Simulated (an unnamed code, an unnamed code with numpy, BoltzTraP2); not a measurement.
# TlCl: band edges, effective masses and transport, part 2 of 2

Wanted: the gap, valleys, effective masses and constant-relaxation-time transport of TlCl.

unnamed code; DFT LDA, scalar-relativistic, plane waves, PAW.

So far. Step 6 (Bands over the whole zone): On this path the gap is direct, 1.92 eV, with the valence top between T and Y and the conduction bottom between T and Y. Step 9 (Curvature at the band edges): The refined gap is 1.922 eV, 152 meV under the value on the ground-state mesh, which misses an extremum. Spin–orbit coupling is left out, and with these heavy atoms it can move the edges and change the masses.

## Step 10: Transport from the interpolated bands

The bands are interpolated by star functions and summed on a fine mesh. With rigid bands and one relaxation time τ, the Seebeck coefficient is free of τ and the conductivities scale with it.

This step: DFT LDA, scalar-relativistic, plane waves, PAW (unnamed code with numpy post-processing).

This step gave:

* hole density-of-states mass at 300 K: 1.01 m_e, all valleys
* electron density-of-states mass at 300 K: 0.78 m_e, all valleys; rough where light
* gap used: 1.922 eV

Rigid bands, constant relaxation time; rows that the mesh does not resolve are left out. Transport, by row, the first 40 of 48 rows:

| T (K) | doping (cm^-3, + holes) | mu - E_VBM (eV) | S x (uV/K) | S y (uV/K) | S z (uV/K) | sigma/tau x (1/(Ω m s)) | sigma/tau y (1/(Ω m s)) | sigma/tau z (1/(Ω m s)) | kappa_e/tau x (W/(m K s)) | kappa_e/tau y (W/(m K s)) | kappa_e/tau z (W/(m K s)) | S² sigma/tau x (W/(m K² s)) | S² sigma/tau y (W/(m K² s)) | S² sigma/tau z (W/(m K² s)) | R_H, B along z (cm³/C) | Lorenz number (1e-8 V²/K²) | conductivity mass (m_e) | minority/majority carriers | mean S with tau ~ 1/DOS (uV/K) |
| --- | --- | --- | --- | --- | --- | --- | --- | --- | --- | --- | --- | --- | --- | --- | --- | --- | --- | --- | --- |
| 300 | -1.00e21 | 2.365 | -25.3 | -25 | -23.3 | 7.16e19 | 6.56e19 | 8.30e19 | 5.22e14 | 4.74e14 | 6.21e14 | 4.56e10 | 4.10e10 | 4.52e10 | -0.00609 | 2.45 | 0.384 | 4.80e-42 | -3.6 |
| 300 | -3.00e20 | 2.141 | -48.6 | -48.5 | -44 | 2.53e19 | 2.33e19 | 3.40e19 | 1.77e14 | 1.63e14 | 2.35e14 | 5.97e10 | 5.48e10 | 6.58e10 | -0.0208 | 2.32 | 0.307 | 9.20e-38 | -23.8 |
| 300 | -1.00e20 | 2.027 | -91.9 | -91.9 | -85.3 | 8.98e18 | 8.29e18 | 1.31e19 | 5.90e13 | 5.45e13 | 8.55e13 | 7.59e10 | 7.00e10 | 9.51e10 | -0.0624 | 2.18 | 0.278 | 2.20e-35 | -54.3 |
| 300 | -3.00e19 | 1.958 | -164.4 | -163.6 | -150.5 | 2.76e18 | 2.56e18 | 4.41e18 | 1.72e13 | 1.60e13 | 2.70e13 | 7.46e10 | 6.84e10 | 9.99e10 | -0.208 | 2.06 | 0.261 | 1.10e-33 | -101 |
| 300 | -1.00e19 | 1.916 | -244 | -242.5 | -225.5 | 9.23e17 | 8.60e17 | 1.57e18 | 5.75e12 | 5.36e12 | 9.45e12 | 5.49e10 | 5.06e10 | 8.00e10 | -0.625 | 2.04 | 0.252 | 1.70e-32 | -160 |
| 300 | -3.00e18 | 1.879 | -340 | -338.2 | -319.4 | 2.77e17 | 2.59e17 | 4.89e17 | 1.74e12 | 1.63e12 | 2.90e12 | 3.20e10 | 2.96e10 | 4.99e10 | -2.08 | 2.04 | 0.248 | 2.30e-31 | -246.8 |
| 300 | -1.00e18 | 1.849 | -432 | -430.2 | -410.8 | 9.23e16 | 8.64e16 | 1.65e17 | 5.83e11 | 5.45e11 | 9.75e11 | 1.72e10 | 1.60e10 | 2.78e10 | -6.25 | 2.04 | 0.246 | 2.20e-30 | -336 |
| 300 | -1.00e17 | 1.789 | -629.2 | -627.3 | -607.7 | 9.23e15 | 8.64e15 | 1.66e16 | 5.84e10 | 5.46e10 | 9.79e10 | 3.65e9 | 3.40e9 | 6.12e9 | -62.5 | 2.04 | 0.245 | 2.20e-28 | -531.9 |
| 300 | 1.00e17 | 0.1431 | 641.3 | 633 | 633.2 | 5.01e15 | 3.70e15 | 1.48e16 | 2.96e10 | 1.99e10 | 7.95e10 | 2.06e9 | 1.48e9 | 5.93e9 | 62.5 | 1.83 | 0.36 | 2.20e-28 | 580.4 |
| 300 | 1.00e18 | 0.0829 | 443.6 | 435.2 | 435.4 | 5.01e16 | 3.69e16 | 1.48e17 | 2.96e11 | 1.99e11 | 7.96e11 | 9.85e9 | 6.99e9 | 2.80e10 | 6.25 | 1.83 | 0.36 | 2.20e-30 | 382.9 |
| 300 | 3.00e18 | 0.0532 | 350.3 | 341.8 | 342 | 1.50e17 | 1.10e17 | 4.42e17 | 8.93e11 | 6.00e11 | 2.40e12 | 1.84e10 | 1.29e10 | 5.17e10 | 2.08 | 1.85 | 0.361 | 2.30e-31 | 290.3 |
| 300 | 1.00e19 | 0.0176 | 251.4 | 242.5 | 242.6 | 4.98e17 | 3.64e17 | 1.46e18 | 3.03e12 | 2.02e12 | 8.07e12 | 3.15e10 | 2.14e10 | 8.57e10 | 0.625 | 1.89 | 0.365 | 1.80e-32 | 193 |
| 300 | 3.00e19 | -0.0229 | 169.1 | 159.3 | 159.1 | 1.48e18 | 1.06e18 | 4.23e18 | 9.40e12 | 6.17e12 | 2.47e13 | 4.24e10 | 2.68e10 | 1.07e11 | 0.208 | 1.98 | 0.375 | 1.20e-33 | 113.8 |
| 300 | 1.00e20 | -0.0901 | 98.8 | 87.1 | 86.9 | 4.81e18 | 3.18e18 | 1.27e19 | 3.35e13 | 2.07e13 | 8.31e13 | 4.70e10 | 2.41e10 | 9.61e10 | 0.062 | 2.21 | 0.408 | 2.70e-35 | 46.1 |
| 300 | 3.00e20 | -0.1873 | 68.3 | 54 | 54.1 | 1.35e19 | 7.63e18 | 3.04e19 | 1.04e14 | 5.52e13 | 2.26e14 | 6.29e10 | 2.22e10 | 8.91e10 | 0.0202 | 2.49 | 0.492 | 2.10e-37 | -1.4 |
| 300 | 1.00e21 | -0.316 | 56.1 | 32.1 | 49.4 | 3.96e19 | 1.66e19 | 7.20e19 | 2.92e14 | 1.15e14 | 5.48e14 | 1.25e11 | 1.71e10 | 1.76e11 | 0.00518 | 2.48 | 0.659 | 4.40e-40 | -1 |
| 600 | -1.00e21 | 2.356 | -50.3 | -48.8 | -46.9 | 7.06e19 | 6.44e19 | 8.32e19 | 9.94e14 | 8.98e14 | 1.22e15 | 1.79e11 | 1.53e11 | 1.83e11 | -0.00606 | 2.38 | 0.388 | 9.70e-22 | -11.9 |
| 600 | -3.00e20 | 2.129 | -93.7 | -93.2 | -85.3 | 2.47e19 | 2.27e19 | 3.26e19 | 3.23e14 | 2.96e14 | 4.17e14 | 2.16e11 | 1.97e11 | 2.37e11 | -0.0208 | 2.16 | 0.317 | 2.60e-19 | -49.3 |
| 600 | -1.00e20 | 2.005 | -159.1 | -158.7 | -148.5 | 8.70e18 | 8.02e18 | 1.23e19 | 1.06e14 | 9.72e13 | 1.45e14 | 2.20e11 | 2.02e11 | 2.72e11 | -0.0625 | 2 | 0.291 | 8.60e-18 | -103.6 |
| 600 | -3.00e19 | 1.915 | -248.9 | -248.3 | -235.2 | 2.66e18 | 2.46e18 | 3.96e18 | 3.11e13 | 2.88e13 | 4.45e13 | 1.65e11 | 1.52e11 | 2.19e11 | -0.208 | 1.91 | 0.279 | 1.60e-16 | -179.5 |
| 600 | -1.00e19 | 1.85 | -338.6 | -337.9 | -323.3 | 8.93e17 | 8.27e17 | 1.36e18 | 1.03e13 | 9.57e12 | 1.50e13 | 1.02e11 | 9.44e10 | 1.42e11 | -0.625 | 1.89 | 0.275 | 1.70e-15 | -262 |
| 600 | -3.00e18 | 1.784 | -440.5 | -439.6 | -424.4 | 2.68e17 | 2.49e17 | 4.12e17 | 3.10e12 | 2.87e12 | 4.54e12 | 5.21e10 | 4.81e10 | 7.43e10 | -2.08 | 1.88 | 0.273 | 2.00e-14 | -360.7 |
| 600 | -1.00e18 | 1.727 | -534.6 | -533.7 | -518.3 | 8.96e16 | 8.30e16 | 1.38e17 | 1.03e12 | 9.57e11 | 1.52e12 | 2.56e10 | 2.36e10 | 3.70e10 | -6.25 | 1.88 | 0.272 | 1.90e-13 | -453.8 |
| 600 | -1.00e17 | 1.607 | -732.8 | -731.9 | -716.4 | 8.96e15 | 8.30e15 | 1.38e16 | 1.03e11 | 9.57e10 | 1.52e11 | 4.81e9 | 4.45e9 | 7.09e9 | -62.5 | 1.88 | 0.272 | 1.90e-11 | -651.5 |
| 600 | 1.00e17 | 0.3302 | 757.6 | 733.8 | 736.3 | 4.75e15 | 3.12e15 | 1.25e16 | 6.77e10 | 3.46e10 | 1.49e11 | 2.72e9 | 1.68e9 | 6.79e9 | 62.4 | 2.05 | 0.415 | 1.90e-11 | 668.3 |
| 600 | 1.00e18 | 0.2108 | 559.4 | 535.6 | 538.1 | 4.74e16 | 3.11e16 | 1.25e17 | 6.77e11 | 3.46e11 | 1.49e12 | 1.48e10 | 8.93e9 | 3.62e10 | 6.24 | 2.06 | 0.415 | 1.90e-13 | 470.2 |
| 600 | 3.00e18 | 0.1533 | 465.4 | 441.5 | 444 | 1.42e17 | 9.31e16 | 3.74e17 | 2.03e12 | 1.04e12 | 4.48e12 | 3.08e10 | 1.81e10 | 7.38e10 | 2.08 | 2.06 | 0.416 | 2.00e-14 | 376 |
| 600 | 1.00e19 | 0.0885 | 363.9 | 339.7 | 342.3 | 4.73e17 | 3.08e17 | 1.24e18 | 6.81e12 | 3.46e12 | 1.50e13 | 6.26e10 | 3.55e10 | 1.45e11 | 0.624 | 2.08 | 0.419 | 1.80e-15 | 274.2 |
| 600 | 3.00e19 | 0.0247 | 275.5 | 250.3 | 253.4 | 1.41e18 | 8.99e17 | 3.62e18 | 2.06e13 | 1.03e13 | 4.50e13 | 1.07e11 | 5.63e10 | 2.32e11 | 0.207 | 2.14 | 0.428 | 1.70e-16 | 184.4 |
| 600 | 1.00e20 | -0.0591 | 191.5 | 163.7 | 168.2 | 4.58e18 | 2.75e18 | 1.11e19 | 6.99e13 | 3.36e13 | 1.50e14 | 1.68e11 | 7.38e10 | 3.15e11 | 0.0618 | 2.29 | 0.458 | 1.00e-17 | 94.6 |
| 600 | 3.00e20 | -0.1593 | 139 | 106.7 | 116.6 | 1.29e19 | 6.81e18 | 2.80e19 | 2.02e14 | 8.85e13 | 4.15e14 | 2.50e11 | 7.75e10 | 3.80e11 | 0.0199 | 2.46 | 0.531 | 4.80e-19 | 28.7 |
| 600 | 1.00e21 | -0.2974 | 99.7 | 65 | 88.1 | 3.86e19 | 1.53e19 | 7.09e19 | 5.37e14 | 2.03e14 | 1.00e15 | 3.83e11 | 6.46e10 | 5.50e11 | 0.00512 | 2.33 | 0.678 | 1.00e-20 | 5.7 |
| 900 | -1.00e21 | 2.341 | -74.2 | -73.1 | -71 | 6.90e19 | 6.27e19 | 8.22e19 | 1.39e15 | 1.29e15 | 1.74e15 | 3.80e11 | 3.35e11 | 4.15e11 | -0.00601 | 2.29 | 0.395 | 9.40e-15 | -23.9 |
| 900 | -3.00e20 | 2.107 | -132.4 | -131.6 | -122.5 | 2.38e19 | 2.19e19 | 3.09e19 | 4.46e14 | 4.08e14 | 5.71e14 | 4.18e11 | 3.79e11 | 4.64e11 | -0.0208 | 2.07 | 0.331 | 6.40e-13 | -74.9 |
| 900 | -1.00e20 | 1.968 | -207.8 | -207.1 | -195.8 | 8.35e18 | 7.69e18 | 1.14e19 | 1.47e14 | 1.35e14 | 1.94e14 | 3.61e11 | 3.30e11 | 4.38e11 | -0.0626 | 1.93 | 0.308 | 1.20e-11 | -143.2 |
| 900 | -3.00e19 | 1.853 | -303.4 | -302.7 | -289.8 | 2.55e18 | 2.35e18 | 3.60e18 | 4.39e13 | 4.03e13 | 5.90e13 | 2.35e11 | 2.16e11 | 3.02e11 | -0.209 | 1.87 | 0.298 | 1.70e-10 | -232.1 |
| 900 | -1.00e19 | 1.762 | -395.5 | -394.7 | -381.2 | 8.55e17 | 7.89e17 | 1.22e18 | 1.46e13 | 1.34e13 | 1.98e13 | 1.34e11 | 1.23e11 | 1.77e11 | -0.626 | 1.85 | 0.295 | 1.70e-9 | -321.2 |
| 900 | -3.00e18 | 1.666 | -498.4 | -497.5 | -483.8 | 2.57e17 | 2.37e17 | 3.68e17 | 4.37e12 | 4.02e12 | 5.94e12 | 6.38e10 | 5.87e10 | 8.61e10 | -2.09 | 1.85 | 0.294 | 1.90e-8 | -422.9 |
| 900 | -1.00e18 | 1.58 | -592.8 | -591.9 | -578.1 | 8.57e16 | 7.91e16 | 1.23e17 | 1.46e12 | 1.34e12 | 1.98e12 | 3.01e10 | 2.77e10 | 4.11e10 | -6.26 | 1.85 | 0.294 | 1.70e-7 | -516.9 |
| 900 | -1.00e17 | 1.401 | -791 | -790.2 | -776.3 | 8.58e15 | 7.92e15 | 1.23e16 | 1.46e11 | 1.34e11 | 1.99e11 | 5.37e9 | 4.94e9 | 7.41e9 | -62.6 | 1.85 | 0.294 | 1.70e-5 | -715 |

Mean of the diagonal. Seebeck coefficient against p-type doping:

| p-type doping (cm^-3) | 300 K (μV/K) | 600 K (μV/K) | 900 K (μV/K) |
| --- | --- | --- | --- |
| 1.0e17 | 636 | 742 | 824 |
| 1.0e18 | 438 | 544 | 625 |
| 3.0e18 | 345 | 450 | 531 |
| 1.0e19 | 246 | 349 | 429 |
| 3.0e19 | 162 | 260 | 338 |
| 1.0e20 | 90.9 | 174 | 245 |
| 3.0e20 | 58.8 | 121 | 176 |
| 1.0e21 | 45.9 | 84.3 | 119 |

Density of states against energy, zero at the valence-band maximum; read off at these points:

```
energy (eV)  density of states (states/eV/cell)
      -1.50                                1.95
      -1.40                                1.93
      -1.30                                2.46
      -1.20                                2.74
      -1.10                                3.96
      -1.00                                3.67
      -0.90                                4.09
      -0.82                                4.77
      -0.80                                4.61
      -0.70                                4.04
      -0.60                                2.39
      -0.50                                1.51
      -0.40                                1.31
      -0.30                               0.890
      -0.20                                0.34
      -0.10                               0.164
       0.00                               0.047
       0.10                                   0
       0.20                                   0
       0.30                                   0
       0.40                                   0
       0.50                                   0
       0.60                                   0
       0.70                                   0
       0.80                                   0
       0.90                                   0
       1.00                                   0
       1.10                                   0
       1.20                                   0
       1.30                                   0
       1.40                                   0
       1.50                                   0
       1.60                                   0
       1.70                                   0
       1.80                                   0
       1.90                             0.00400
       2.00                               0.117
       2.10                               0.197
       2.20                               0.292
       2.30                               0.347
       2.40                               0.533
       2.50                               0.665
       2.60                               0.742
       2.70                               0.882
       2.80                                1.14
       2.90                                1.31
       3.00                                1.65
       3.10                                1.92
       3.20                                2.33
       3.30                                2.76
       3.40                                3.04
```

Settings: bands on 14×14×12 points, 2392 star functions (5 a point), sums on 88×88×72; no shift of the gap.

The thermal density-of-states mass of electrons, 0.78 mₑ, differs from 0.41 mₑ from the curvature and the valley count: further valleys within a few kT add their states.

## Step 11: BoltzTraP2

A public code on the same bands checks the own sums.

This step: DFT LDA, scalar-relativistic, plane waves, PAW; rigid bands, constant relaxation time (BoltzTraP2 26.3.1).

Command:

```
btp2 -vv -n 2 interpolate -m 5 -e -0.2 -E 0.2 boltztrap.boltztrap
btp2 -vv -n 2 integrate interpolation.bt2 300:1000:300
```

Wall time 4.7 s (2 threads of Intel Xeon Platinum 8559C (Emerald Rapids), shared host); peak memory 0.82 GiB; 5.5 s of CPU time.

Resolved: 1.6 or more steps of the interpolation mesh to the thermal or Fermi wavevector, and some 400 points in the thermal shell; interpolated between the rows of .condtens and .halltens to the stated doping. Transport, by row:

| T (K) | doping (cm^-3, + holes) | mu - E_VBM (eV) | S x (uV/K) | S y (uV/K) | S z (uV/K) | sigma/tau x (1/(Ω m s)) | sigma/tau y (1/(Ω m s)) | sigma/tau z (1/(Ω m s)) | kappa_e/tau x (W/(m K s)) | kappa_e/tau y (W/(m K s)) | kappa_e/tau z (W/(m K s)) | R_H xyz, B along z (cm³/C) | resolved by the mesh |
| --- | --- | --- | --- | --- | --- | --- | --- | --- | --- | --- | --- | --- | --- |
| 300 | -1.00e21 | 2.364 | -24.4 | -23.6 | -21.8 | 6.93e19 | 6.46e19 | 8.57e19 | 5.35e14 | 4.83e14 | 6.06e14 | -0.00617 | no |
| 300 | -3.00e20 | 2.141 | -51.4 | -51.1 | -50.9 | 2.57e19 | 2.34e19 | 3.35e19 | 1.76e14 | 1.65e14 | 2.36e14 | -0.0206 | no |
| 300 | -1.00e20 | 2.028 | -93.1 | -94 | -80.6 | 8.98e18 | 8.36e18 | 1.43e19 | 5.94e13 | 5.43e13 | 7.88e13 | -0.0617 | no |
| 300 | -3.00e19 | 1.958 | -162.4 | -162.3 | -171.1 | 2.75e18 | 2.54e18 | 3.96e18 | 1.77e13 | 1.64e13 | 2.71e13 | -0.209 | no |
| 300 | -1.00e19 | 1.915 | -238.9 | -242.1 | -220.4 | 9.23e17 | 8.45e17 | 1.43e18 | 5.93e12 | 5.31e12 | 1.14e13 | -0.635 | no |
| 300 | -1.00e18 | 1.848 | -429.6 | -431.9 | -383.4 | 9.19e16 | 8.35e16 | 1.68e17 | 5.66e11 | 5.24e11 | 1.28e12 | -6.45 | no |
| 300 | 1.00e18 | 0.0824 | 445.1 | 432.8 | 431.9 | 5.05e16 | 3.83e16 | 1.48e17 | 2.85e11 | 2.00e11 | 9.11e11 | 6 | no |
| 300 | 1.00e19 | 0.0172 | 250.3 | 239.5 | 248.5 | 5.04e17 | 3.74e17 | 1.41e18 | 3.01e12 | 2.03e12 | 8.56e12 | 0.605 | no |
| 300 | 3.00e19 | -0.0233 | 167.4 | 155.8 | 172.1 | 1.48e18 | 1.07e18 | 4.18e18 | 9.67e12 | 6.37e12 | 2.26e13 | 0.205 | no |
| 300 | 1.00e20 | -0.09 | 99.7 | 88 | 73.4 | 4.82e18 | 3.17e18 | 1.32e19 | 3.25e13 | 2.03e13 | 8.21e13 | 0.0621 | no |
| 300 | 3.00e20 | -0.1877 | 65.6 | 54 | 59.8 | 1.34e19 | 7.55e18 | 3.11e19 | 1.05e14 | 5.56e13 | 2.10e14 | 0.0202 | no |
| 300 | 1.00e21 | -0.3163 | 57.3 | 32.3 | 49.2 | 3.94e19 | 1.66e19 | 7.42e19 | 2.97e14 | 1.15e14 | 5.23e14 | 0.00515 | yes |
| 600 | -1.00e21 | 2.355 | -51.1 | -49 | -45.6 | 7.01e19 | 6.41e19 | 8.34e19 | 9.97e14 | 9.00e14 | 1.20e15 | -0.00607 | yes |
| 600 | -3.00e20 | 2.129 | -93.5 | -93.2 | -85.9 | 2.48e19 | 2.28e19 | 3.26e19 | 3.20e14 | 2.95e14 | 4.18e14 | -0.0206 | no |
| 600 | -1.00e20 | 2.006 | -159.9 | -159.4 | -148.2 | 8.72e18 | 8.07e18 | 1.25e19 | 1.06e14 | 9.73e13 | 1.42e14 | -0.0621 | no |
| 600 | -3.00e19 | 1.915 | -248.8 | -249 | -239.4 | 2.67e18 | 2.47e18 | 3.92e18 | 3.16e13 | 2.89e13 | 4.31e13 | -0.208 | no |
| 600 | -1.00e19 | 1.85 | -338 | -338.6 | -326.4 | 8.94e17 | 8.25e17 | 1.34e18 | 1.05e13 | 9.62e12 | 1.51e13 | -0.626 | no |
| 600 | -1.00e18 | 1.727 | -533.8 | -534.5 | -519.6 | 8.96e16 | 8.26e16 | 1.36e17 | 1.05e12 | 9.59e11 | 1.56e12 | -6.27 | no |
| 600 | 1.00e18 | 0.2106 | 559.2 | 533.9 | 538.9 | 4.75e16 | 3.14e16 | 1.25e17 | 6.74e11 | 3.49e11 | 1.47e12 | 6.17 | yes |
| 600 | 1.00e19 | 0.0883 | 363.8 | 338.1 | 343.2 | 4.73e17 | 3.10e17 | 1.24e18 | 6.80e12 | 3.49e12 | 1.47e13 | 0.618 | yes |
| 600 | 3.00e19 | 0.0245 | 275.4 | 249.1 | 253.6 | 1.41e18 | 9.02e17 | 3.63e18 | 2.06e13 | 1.04e13 | 4.43e13 | 0.206 | yes |
| 600 | 1.00e20 | -0.0592 | 191.4 | 163.2 | 166.4 | 4.56e18 | 2.75e18 | 1.12e19 | 6.97e13 | 3.37e13 | 1.51e14 | 0.0617 | no |
| 600 | 3.00e20 | -0.1595 | 139 | 106.7 | 117.7 | 1.29e19 | 6.78e18 | 2.78e19 | 2.03e14 | 8.88e13 | 4.15e14 | 0.0199 | yes |
| 600 | 1.00e21 | -0.2977 | 100.1 | 65.3 | 88.3 | 3.86e19 | 1.53e19 | 7.10e19 | 5.36e14 | 2.03e14 | 1.01e15 | 0.00513 | yes |
| 900 | -1.00e21 | 2.341 | -74.4 | -73.1 | -70.5 | 6.88e19 | 6.26e19 | 8.20e19 | 1.39e15 | 1.29e15 | 1.74e15 | -0.00602 | yes |
| 900 | -3.00e20 | 2.107 | -132.1 | -131.3 | -122.4 | 2.39e19 | 2.20e19 | 3.10e19 | 4.44e14 | 4.07e14 | 5.71e14 | -0.0207 | yes |
| 900 | -1.00e20 | 1.968 | -208.1 | -207.4 | -196 | 8.37e18 | 7.72e18 | 1.15e19 | 1.47e14 | 1.35e14 | 1.93e14 | -0.0622 | yes |
| 900 | -3.00e19 | 1.853 | -303.5 | -303.1 | -291.1 | 2.56e18 | 2.36e18 | 3.59e18 | 4.40e13 | 4.02e13 | 5.81e13 | -0.208 | yes |
| 900 | -1.00e19 | 1.762 | -395.5 | -395.2 | -382.6 | 8.57e17 | 7.91e17 | 1.21e18 | 1.46e13 | 1.34e13 | 1.95e13 | -0.625 | yes |
| 900 | -1.00e18 | 1.58 | -592.6 | -592.4 | -579.4 | 8.59e16 | 7.92e16 | 1.22e17 | 1.46e12 | 1.33e12 | 1.96e12 | -6.25 | yes |
| 900 | 1.00e18 | 0.372 | 648.4 | 607.7 | 619.1 | 4.36e16 | 2.47e16 | 1.02e17 | 9.92e11 | 4.23e11 | 1.99e12 | 6.19 | yes |
| 900 | 1.00e19 | 0.1916 | 451.7 | 410.9 | 422.4 | 4.35e17 | 2.45e17 | 1.01e18 | 9.92e12 | 4.22e12 | 1.98e13 | 0.618 | yes |
| 900 | 3.00e19 | 0.1024 | 360.7 | 319.6 | 331.4 | 1.30e18 | 7.20e17 | 2.99e18 | 2.96e13 | 1.25e13 | 5.90e13 | 0.206 | yes |
| 900 | 1.00e20 | -0.0035 | 268.4 | 226.8 | 239.6 | 4.24e18 | 2.24e18 | 9.42e18 | 9.62e13 | 4.02e13 | 1.91e14 | 0.0611 | yes |
| 900 | 3.00e20 | -0.1164 | 198.6 | 156.6 | 173.1 | 1.21e19 | 5.78e18 | 2.50e19 | 2.67e14 | 1.08e14 | 5.16e14 | 0.0196 | yes |
| 900 | 1.00e21 | -0.2687 | 137.2 | 101.4 | 120.2 | 3.67e19 | 1.39e19 | 6.69e19 | 7.30e14 | 2.83e14 | 1.28e15 | 0.00514 | yes |

Where its mesh resolves the carriers it lies within 1 µV/K of the own sums, in the mean over directions.

## Step 12: Another input tried

In this try the input is made faulty on purpose, to show what that does.

An input tried on the way.

This step: DFT LDA, scalar-relativistic, plane waves, PAW (unnamed code).

input.yaml

```yaml
crystal:
  lattice:
    - [2.0471888316, -5.7932057041, 0.0]
    - [2.0471888316, 5.7932057041, 0.0]
    - [0.0, 0.0, 4.5686213873]
  atoms:
    - { symbol: Tl, position: [0.3912231973, 0.6087768027, 0.75] }
    - { symbol: Tl, position: [0.6087768027, 0.3912231973, 0.25] }
    - { symbol: Cl, position: [0.8588454495, 0.1411545505, 0.25] }
    - { symbol: Cl, position: [0.1411545505, 0.8588454495, 0.75] }
kpoints:
  mp_grid: { grid: [8, 8, 6] }
hamiltonian:
  xc: lda
scf:
  occupations: { method: fixed }
output:
  forces: true
  stress: true
  eigenvalues: true
phonons:
  electrical_resistivity: { temperatures: [300] }
  qmesh: [2, 2, 2]
```

Command:

```
dft run input.yaml --threads 2 --pin off --max-ram 5120MiB --backend cpu --events-out ev --progress --plain --runs-dir out
```

Elapsed: 0.02 s, on 2 threads; peak memory 0.041 GiB.

The program refused the input before any cycle.

The program's message: “Error: phonons.electrical_resistivity with scf.occupations: <method: fixed | width below 1e-15 eV> — under fixed occupations no state is partly filled, and the resistivity is of the states about the F …”

The fault put into the input: a metal's resistivity asked of a crystal with a gap.

## Step 13: Summary of results

```yaml
gap: 1.922 eV, direct
valence_band_maximum: k = (-0.5, 0.5, 0.38)
conduction_band_minimum: k = (-0.5, 0.5, 0.38)
electron_masses_m: 0.186, 0.308, 0.312
electron_valleys: 2
hole_masses_m: 0.24, 0.55, 0.649
hole_valleys: 2
seebeck_coefficient_at_300_k_n_type_1e19_cm_minus3_x_y_z: -244, -242, -226 µV/K
seebeck_coefficient_at_300_k_p_type_1e19_cm_minus3_x_y_z: 251, 242, 243 µV/K
```

What this shows: TlCl has a direct gap of 1.92 eV at this level, from k = (-0.5, 0.5, 0.38) to k = (-0.5, 0.5, 0.38), with conductivity masses of 0.25 mₑ (from the curvature) for electrons and 0.40 mₑ for holes. The conduction valley is anisotropic: its heaviest mass is 1.7 times its lightest. A second conduction valley lies only 0.014 eV higher, about kT at 300 K or less and within the error of the functional, so it shares the electrons and the place of the minimum is not settled. At 1e20 cm⁻³ and 300 K the power factor over τ is larger for electrons, by a factor of 1.4; equal relaxation times are assumed, which favours heavy bands. BoltzTraP2 and the finer own interpolation differ by 0 µV/K in the median over 19 shared points, 1 at most. Between 1e17 and 1e18 cm⁻³ the Seebeck coefficient of holes falls by 198 µV/K, the (k/e) ln 10 = 198 µV/K a decade of a non-degenerate gas. The Lorenz number goes from 1.83 there (1.86 for one parabolic band at constant τ) to 2.48 at 1e21 cm⁻³, near the degenerate limit of 2.44, in 1e-8 V²/K². Semilocal functionals usually give gaps that are too small, and light masses that are too light along with them. Spin–orbit coupling is left out, which can shift and split bands of the heavier elements.

[Launcher and loader lines and one remark on files are left out of these logs.]

[Logs are printed without paths, hosts, clocks, repeated set-up lines and the standing remarks that a program may print on its own settings, such as how far it seeks lower states.]

[Hosts, paths, dates, database ids (printed as entryN), source tags and the programs' standing remarks are cut or masked in the printed files.]
